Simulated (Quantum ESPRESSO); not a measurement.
# Angle-resolved view of the (111) face of fcc Pb (6-atom slab), part 2 of 5

Wanted: the bands by layer, the work function or ionisation potential, and valence spectra of the (111) face of fcc Pb (6-atom slab). Spin–orbit coupling is left out of the bands unless a step names it.

Quantum ESPRESSO 7.5; DFT, PBEsol, plane waves, ultrasoft GBRV pseudopotentials, scalar-relativistic.

So far. Step 2 (The crystal that the slab is cut from): The run ends at a pressure of -0.45 GPa.

## (3) Relaxing the atoms

System of this step: Pb. The cell holds 6 atoms: 6 Pb. Its edges and angles: a = 3.500 Å, b = 3.500 Å, c = 28.290 Å, α = 90.0°, β = 90.0°, γ = 60.0°. It derives from Pb. How the cell was made: stoichiometric; both faces alike. Regions: L1, 1 atom (1 Pb); L2, 1 atom (1 Pb); L3, 1 atom (1 Pb); rest, 3 atoms (3 Pb). Vacuum lies along c.

The cut or typed positions aren't at rest, and spectra shift with geometry, so the relaxation comes first. 2 atoms are held to stand for the bulk.

File relax.in:

```
&control
  calculation = 'relax'
  prefix = 'pes'
  outdir = './tmp'
  pseudo_dir = './pp'
  tprnfor = .true.
  nstep = 45
  forc_conv_thr = 0.00117
/
&system
  ibrav = 0
  nat = 6
  ntyp = 1
  ecutwfc = 40.0
  ecutrho = 200.0
  occupations = 'smearing'
  nbnd = 50
  smearing = 'fd'
  degauss = 0.00367
/
&electrons
  conv_thr = 3.6e-08
  mixing_beta = 0.3
  electron_maxstep = 120
  mixing_mode = 'local-TF'
/
&ions
/
ATOMIC_SPECIES
Pb 207.2000 pb_pbesol_v1.uspp.F.UPF
CELL_PARAMETERS angstrom
 3.500206851 0.000000000 0.000000000
 1.750103426 3.031268052 0.000000000
 0.000000000 0.000000000 28.289534633
ATOMIC_POSITIONS crystal
Pb 0.000000000 0.000000000 0.752558673
Pb 0.333333333 0.333333333 0.651535204
Pb 0.666666667 0.666666667 0.550511735 0 0 0
Pb 0.000000000 0.000000000 0.449488265 0 0 0
Pb 0.333333333 0.333333333 0.348464796
Pb 0.666666667 0.666666667 0.247441327
K_POINTS automatic
12 12 1 0 0 0
```

On the command line:

```sh
OMP_NUM_THREADS=1 mpirun -n 4 pw.x -nk 4 -in relax.in > relax.out
```

Output:

```text
[banner, memory and clock lines left out]
Program PWSCF v.7.5 starts

          URL

     Message from routine setup:
     using ibrav=0 with symmetry is DISCOURAGED, use correct ibrav instead

     G-vector sticks info

     bravais-lattice index     =            0
     lattice parameter (alat)  =       6.6144  a.u.
     unit-cell volume          =    2025.5383 (a.u.)^3
     number of atoms/cell      =            6
     number of atomic types    =            1
     number of electrons       =        84.00
     number of Kohn-Sham states=           50
     kinetic-energy cutoff     =      40.0000  Ry
     charge density cutoff     =     200.0000  Ry
     scf convergence threshold =      3.6E-08
     mixing beta               =       0.3000
     number of iterations used =            8  local-TF  mixing
     energy convergence thresh.=      1.0E-04
     force convergence thresh. =      1.2E-03
     Exchange-correlation= SLA  PW   PSX  PSC
                           (   1   4  10   8   0   0   0)
     nstep                     =           45

     celldm(1)=   6.614432  celldm(2)=   0.000000  celldm(3)=   0.000000
     celldm(4)=   0.000000  celldm(5)=   0.000000  celldm(6)=   0.000000

     crystal axes: (cart. coord. in units of alat)
               a(1) = (   1.000000   0.000000   0.000000 )
               a(2) = (   0.500000   0.866025   0.000000 )
               a(3) = (   0.000000   0.000000   8.082247 )

     reciprocal axes: (cart. coord. in units 2 pi/alat)
               b(1) = (  1.000000 -0.577350  0.000000 )
               b(2) = (  0.000000  1.154701  0.000000 )
               b(3) = (  0.000000  0.000000  0.123728 )

     PseudoPot. # 1 for Pb read from file:
     ./pp/pb_pbesol_v1.uspp.F.UPF
     Pseudo is Ultrasoft + core correction, Zval = 14.0
     Generated by new atomic code, or converted to UPF format
     Using radial grid of  899 points,  6 beta functions with:
                l(1) =   0
                l(2) =   0
                l(3) =   1
                l(4) =   1
                l(5) =   2
                l(6) =   2
     Q(r) pseudized with  6 coefficients,  rinner =    1.000   1.000   1.000
                                                       1.000   1.000

     atomic species   valence    mass     pseudopotential
     Pb               14.00   207.20000     Pb( 1.00)

     12 Sym. Ops., with inversion, found ( 6 have fractional translation)

   Cartesian axes

     site n.     atom                  positions (alat units)
         1        Pb     tau(   1) = (   0.0000000   0.0000000   6.0823647  )
         2        Pb     tau(   2) = (   0.5000000   0.2886751   5.2658681  )
         3        Pb     tau(   3) = (   1.0000000   0.5773503   4.4493716  )
         4        Pb     tau(   4) = (   0.0000000   0.0000000   3.6328750  )
         5        Pb     tau(   5) = (   0.5000000   0.2886751   2.8163784  )
         6        Pb     tau(   6) = (   1.0000000   0.5773503   1.9998818  )

     number of k points=    19  Fermi-Dirac smearing, width (Ry)=  0.0037
                       cart. coord. in units 2pi/alat
        k(    1) = (   0.0000000   0.0000000   0.0000000), wk =   0.0138889
        k(    2) = (   0.0000000   0.0962250   0.0000000), wk =   0.0833333
        k(    3) = (   0.0000000   0.1924501   0.0000000), wk =   0.0833333
        k(    4) = (   0.0000000   0.2886751   0.0000000), wk =   0.0833333
        k(    5) = (   0.0000000   0.3849002   0.0000000), wk =   0.0833333
        k(    6) = (   0.0000000   0.4811252   0.0000000), wk =   0.0833333
        k(    7) = (   0.0000000  -0.5773503   0.0000000), wk =   0.0416667
        k(    8) = (   0.0833333   0.1443376   0.0000000), wk =   0.0833333
        k(    9) = (   0.0833333   0.2405626   0.0000000), wk =   0.1666667
        k(   10) = (   0.0833333   0.3367877   0.0000000), wk =   0.1666667
        k(   11) = (   0.0833333   0.4330127   0.0000000), wk =   0.1666667
        k(   12) = (   0.0833333  -0.6254628   0.0000000), wk =   0.1666667
        k(   13) = (   0.1666667   0.2886751   0.0000000), wk =   0.0833333
        k(   14) = (   0.1666667   0.3849002   0.0000000), wk =   0.1666667
        k(   15) = (   0.1666667  -0.6735753   0.0000000), wk =   0.1666667
        k(   16) = (   0.1666667  -0.5773503   0.0000000), wk =   0.0833333
        k(   17) = (   0.2500000  -0.7216878   0.0000000), wk =   0.0833333
        k(   18) = (   0.2500000  -0.6254628   0.0000000), wk =   0.1666667
        k(   19) = (   0.3333333  -0.5773503   0.0000000), wk =   0.0277778

     Dense  grid:    96559 G-vectors     FFT dimensions: (  30,  30, 243)

     Smooth grid:    69029 G-vectors     FFT dimensions: (  27,  27, 216)

     Check: negative core charge=   -0.000008

     Initial potential from superposition of free atoms

     starting charge      83.9873, renormalised to      84.0000

     negative rho (up, down):  1.022E-01 0.000E+00
     Starting wfcs are   54 randomized atomic wfcs

     per-process dynamical memory:    99.3 Mb

     Self-consistent Calculation

     iteration #  1     ecut=    40.00 Ry     beta= 0.30
     Davidson diagonalization with overlap
     ethr =  1.00E-02,  avg # of iterations =  2.4

     Threshold (ethr) on eigenvalues was too large:
     Diagonalizing with lowered threshold

     Davidson diagonalization with overlap
     ethr =  7.65E-05,  avg # of iterations =  5.2

     negative rho (up, down):  1.011E-01 0.000E+00

     total energy              =    -983.30438600 Ry
     estimated scf accuracy    <       0.07571665 Ry

     iteration #  2     ecut=    40.00 Ry     beta= 0.30
     Davidson diagonalization with overlap
     ethr =  9.01E-05,  avg # of iterations =  1.0

     negative rho (up, down):  1.000E-01 0.000E+00

     total energy              =    -983.29218350 Ry
     estimated scf accuracy    <       0.05418665 Ry

     iteration #  3     ecut=    40.00 Ry     beta= 0.30
     Davidson diagonalization with overlap
     ethr =  6.45E-05,  avg # of iterations =  3.4

     negative rho (up, down):  1.017E-01 0.000E+00

     total energy              =    -983.29693449 Ry
     estimated scf accuracy    <       0.00273332 Ry

     iteration #  4     ecut=    40.00 Ry     beta= 0.30
     Davidson diagonalization with overlap
     ethr =  3.25E-06,  avg # of iterations =  4.7

     negative rho (up, down):  1.045E-01 0.000E+00

     total energy              =    -983.29670487 Ry
     estimated scf accuracy    <       0.00224496 Ry

     iteration #  5     ecut=    40.00 Ry     beta= 0.30
     Davidson diagonalization with overlap
     ethr =  2.67E-06,  avg # of iterations =  4.1

[...]
XML data file
     NEW-OLD atomic charge density approx. for the potential

     Check: negative core charge=   -0.000008

[...]
per-process dynamical memory:   128.3 Mb

     Self-consistent Calculation

[...]
End of self-consistent calculation

[...]
k = 0.3333-0.5774 0.0000 (  8616 PWs)   bands (ev):

[...]
the Fermi energy is     5.2025 ev

!    total energy              =    -983.29953792 Ry
[...]
smearing contrib. (-TS)   =      -0.00192220 Ry
     internal energy E=F+TS    =    -983.29761572 Ry

     The total energy is F=E-TS. E is the sum of the following terms:
     one-electron contribution =   -3538.95725860 Ry
     hartree contribution      =    1815.53608813 Ry
     xc contribution           =    -378.22572379 Ry
     ewald contribution        =    1118.34927854 Ry

     convergence has been achieved in  10 iterations

[...]
Forces acting on atoms (cartesian axes, Ry/au):

     atom    1 type  1   force =     0.00000000    0.00000000   -0.00270681
     atom    2 type  1   force =     0.00000000   -0.00000000    0.00198182
     atom    3 type  1   force =     0.00000000    0.00000000    0.00108538
     atom    4 type  1   force =     0.00000000    0.00000000   -0.00108538
     atom    5 type  1   force =    -0.00000000   -0.00000000   -0.00198182
     atom    6 type  1   force =    -0.00000000    0.00000000    0.00270681

     Total force =     0.004744     Total SCF correction =     0.000147
     Energy error            =      5.6E-04 Ry
     Gradient error          =      2.7E-03 Ry/Bohr

     number of scf cycles    =   6
     number of bfgs steps    =   5

     energy             old  =    -983.2989779778 Ry
     energy             new  =    -983.2995379213 Ry

     CASE: energy            _new < energy            _old

     new trust radius        =       0.0289876739 bohr
     new conv_thr            =       0.0000000008 Ry

ATOMIC_POSITIONS (crystal)
Pb              -0.0000000000        0.0000000000        0.7503253066
Pb               0.3333333330        0.3333333330        0.6539901591
Pb               0.6666666670        0.6666666670        0.5505117350    0   0   0
Pb               0.0000000000        0.0000000000        0.4494882650    0   0   0
Pb               0.3333333330        0.3333333330        0.3460098409
Pb               0.6666666670        0.6666666670        0.2496746934

     XML data file
     NEW-OLD atomic charge density approx. for the potential

     Check: negative core charge=   -0.000008

[...]
per-process dynamical memory:   128.3 Mb

     Self-consistent Calculation

[...]
Threshold (ethr) on eigenvalues was too large:
     Diagonalizing with lowered threshold

[...]
total energy              =    -983.29966342 Ry
[...]
iteration #  4     ecut=    40.00 Ry     beta= 0.30
     Davidson diagonalization with overlap
     ethr =  5.77E-10,  avg # of iterations =  6.1

     negative rho (up, down):  1.046E-01 0.000E+00

     total energy              =    -983.29966378 Ry
     estimated scf accuracy    <       0.00000039 Ry

     iteration #  5     ecut=    40.00 Ry     beta= 0.30
     Davidson diagonalization with overlap
     ethr =  4.62E-10,  avg # of iterations =  1.0

     negative rho (up, down):  1.046E-01 0.000E+00

     total energy              =    -983.29966374 Ry
     estimated scf accuracy    <       0.00000027 Ry

     iteration #  6     ecut=    40.00 Ry     beta= 0.30
     Davidson diagonalization with overlap
     ethr =  3.23E-10,  avg # of iterations =  2.0

     negative rho (up, down):  1.046E-01 0.000E+00

     total energy              =    -983.29966380 Ry
     estimated scf accuracy    <       0.00000003 Ry

     iteration #  7     ecut=    40.00 Ry     beta= 0.30
     Davidson diagonalization with overlap
     ethr =  3.41E-11,  avg # of iterations =  6.3

     negative rho (up, down):  1.046E-01 0.000E+00

     total energy              =    -983.29966382 Ry
     estimated scf accuracy    <       0.00000003 Ry

     iteration #  8     ecut=    40.00 Ry     beta= 0.30
     Davidson diagonalization with overlap
     ethr =  3.41E-11,  avg # of iterations =  2.0

     negative rho (up, down):  1.046E-01 0.000E+00

     total energy              =    -983.29966383 Ry
     estimated scf accuracy    <       0.00000001 Ry

     iteration #  9     ecut=    40.00 Ry     beta= 0.30
     Davidson diagonalization with overlap
     ethr =  1.39E-11,  avg # of iterations =  3.9

     negative rho (up, down):  1.046E-01 0.000E+00

     total energy              =    -983.29966384 Ry
     estimated scf accuracy    <          8.0E-09 Ry

     iteration # 10     ecut=    40.00 Ry     beta= 0.30
     Davidson diagonalization with overlap
     ethr =  9.55E-12,  avg # of iterations =  3.7

     negative rho (up, down):  1.046E-01 0.000E+00

     total energy              =    -983.29966385 Ry
     estimated scf accuracy    <          1.6E-09 Ry

     iteration # 11     ecut=    40.00 Ry     beta= 0.30
     Davidson diagonalization with overlap
     ethr =  1.95E-12,  avg # of iterations =  7.5

     negative rho (up, down):  1.046E-01 0.000E+00

     End of self-consistent calculation

[...]
k = 0.0000 0.3849 0.0000 (  8634 PWs)   bands (ev):

[...]
k = 0.0000 0.4811 0.0000 (  8644 PWs)   bands (ev):

[...]
k = 0.0000-0.5774 0.0000 (  8602 PWs)   bands (ev):

[...]
k = 0.0833 0.1443 0.0000 (  8703 PWs)   bands (ev):

[...]
k = 0.0833 0.2406 0.0000 (  8654 PWs)   bands (ev):

[...]
k = 0.0833 0.3368 0.0000 (  8639 PWs)   bands (ev):

[...]
k = 0.0833 0.4330 0.0000 (  8643 PWs)   bands (ev):

[...]
k = 0.0833-0.6255 0.0000 (  8656 PWs)   bands (ev):

[...]
7.7654   7.9458

          k = 0.1667 0.2887 0.0000 (  8637 PWs)   bands (ev):

[...]
8.4453   8.5762

          k = 0.1667 0.3849 0.0000 (  8659 PWs)   bands (ev):

[...]
7.4879   7.9164

          k = 0.1667-0.6736 0.0000 (  8643 PWs)   bands (ev):

[...]
7.1444   7.7254

          k = 0.1667-0.5774 0.0000 (  8624 PWs)   bands (ev):

[...]
7.0304   7.2782

          k = 0.2500-0.7217 0.0000 (  8647 PWs)   bands (ev):

[...]
6.7003   6.7634

          k = 0.2500-0.6255 0.0000 (  8638 PWs)   bands (ev):

[...]
-2.2242  -1.9099  -1.6874  -1.5841   2.1962   2.6244   2.8885   3.2037
     3.2538   3.4789   4.1795   4.2314   4.8508   5.0673   5.6419   6.2055
     6.6089   7.3662

          k = 0.3333-0.5774 0.0000 (  8616 PWs)   bands (ev):

   -11.8431 -11.8397 -11.8397 -11.8128 -11.8128 -11.7909 -11.7645 -11.7448
   -11.7448 -11.6936 -11.6936 -11.6867 -11.6790 -11.6580 -11.6580 -11.6495
   -11.6468 -11.6396 -11.6332 -11.6332 -11.6187 -11.6187 -11.5955 -11.5955
   -11.5487 -11.5487 -11.5316 -11.5316 -11.5197 -11.5084  -1.9756  -1.9684
    -1.9518  -1.9518  -1.8382  -1.8382   2.7451   2.7451   2.7539   3.1665
     3.1665   3.3646   3.9995   4.1255   4.1255   4.8918   4.9904   4.9904
     7.4840   7.4840

     the Fermi energy is     5.1936 ev

!    total energy              =    -983.29966385 Ry
     estimated scf accuracy    <          5.2E-10 Ry
     smearing contrib. (-TS)   =      -0.00194394 Ry
     internal energy E=F+TS    =    -983.29771991 Ry

     The total energy is F=E-TS. E is the sum of the following terms:
     one-electron contribution =   -3544.53590353 Ry
     hartree contribution      =    1818.31503353 Ry
     xc contribution           =    -378.23406100 Ry
     ewald contribution        =    1121.
```

Run time: 6.3 min. Hardware: 4 MPI ranks of Intel Xeon Platinum 8488C (Sapphire Rapids), shared host.

Step by step:

| step | energy less that of the first step (eV) | largest force (eV/Å) |
| --- | --- | --- |
| 1 | 0.0000 | 0.2646 |
| 2 | -0.0049 | 0.2525 |
| 3 | -0.0099 | 0.2257 |
| 4 | -0.0166 | 0.1909 |
| 5 | -0.0248 | 0.1383 |
| 6 | -0.0324 | 0.0696 |
| 7 | -0.0341 | 0.0462 |
| 8 | -0.0341 | 0.0451 |

The atoms that moved most (Å):

| atom | dx | dy | dz | length |
| --- | --- | --- | --- | --- |
| Pb2 | 0.000 | 0.000 | 0.068 | 0.068 |
| Pb5 | 0.000 | 0.000 | -0.068 | 0.068 |
| Pb6 | 0.000 | 0.000 | 0.063 | 0.063 |
| Pb1 | 0.000 | 0.000 | -0.063 | 0.063 |

Numbers from this step:

```
free energy  : -13378.4735 eV
Fermi energy : 5.194 eV
```

The relaxation ends 5.7 meV an atom lower, with a reported largest force of 0.045 eV/Å.

[end of part 2 of 5]

[Logs are printed without paths, hosts, clocks, repeated set-up lines and the standing remarks that a program may print on its own settings, such as how far it seeks lower states.]

[Hosts, paths, dates, database ids (printed as entryN), source tags and the programs' standing remarks are cut or masked in the printed files.]

[Maps of the electrostatic potential energy from the unnamed code leave out the sawtooth potential of an applied field or a dipole correction, so their vacuum need not be flat; work functions include it.]
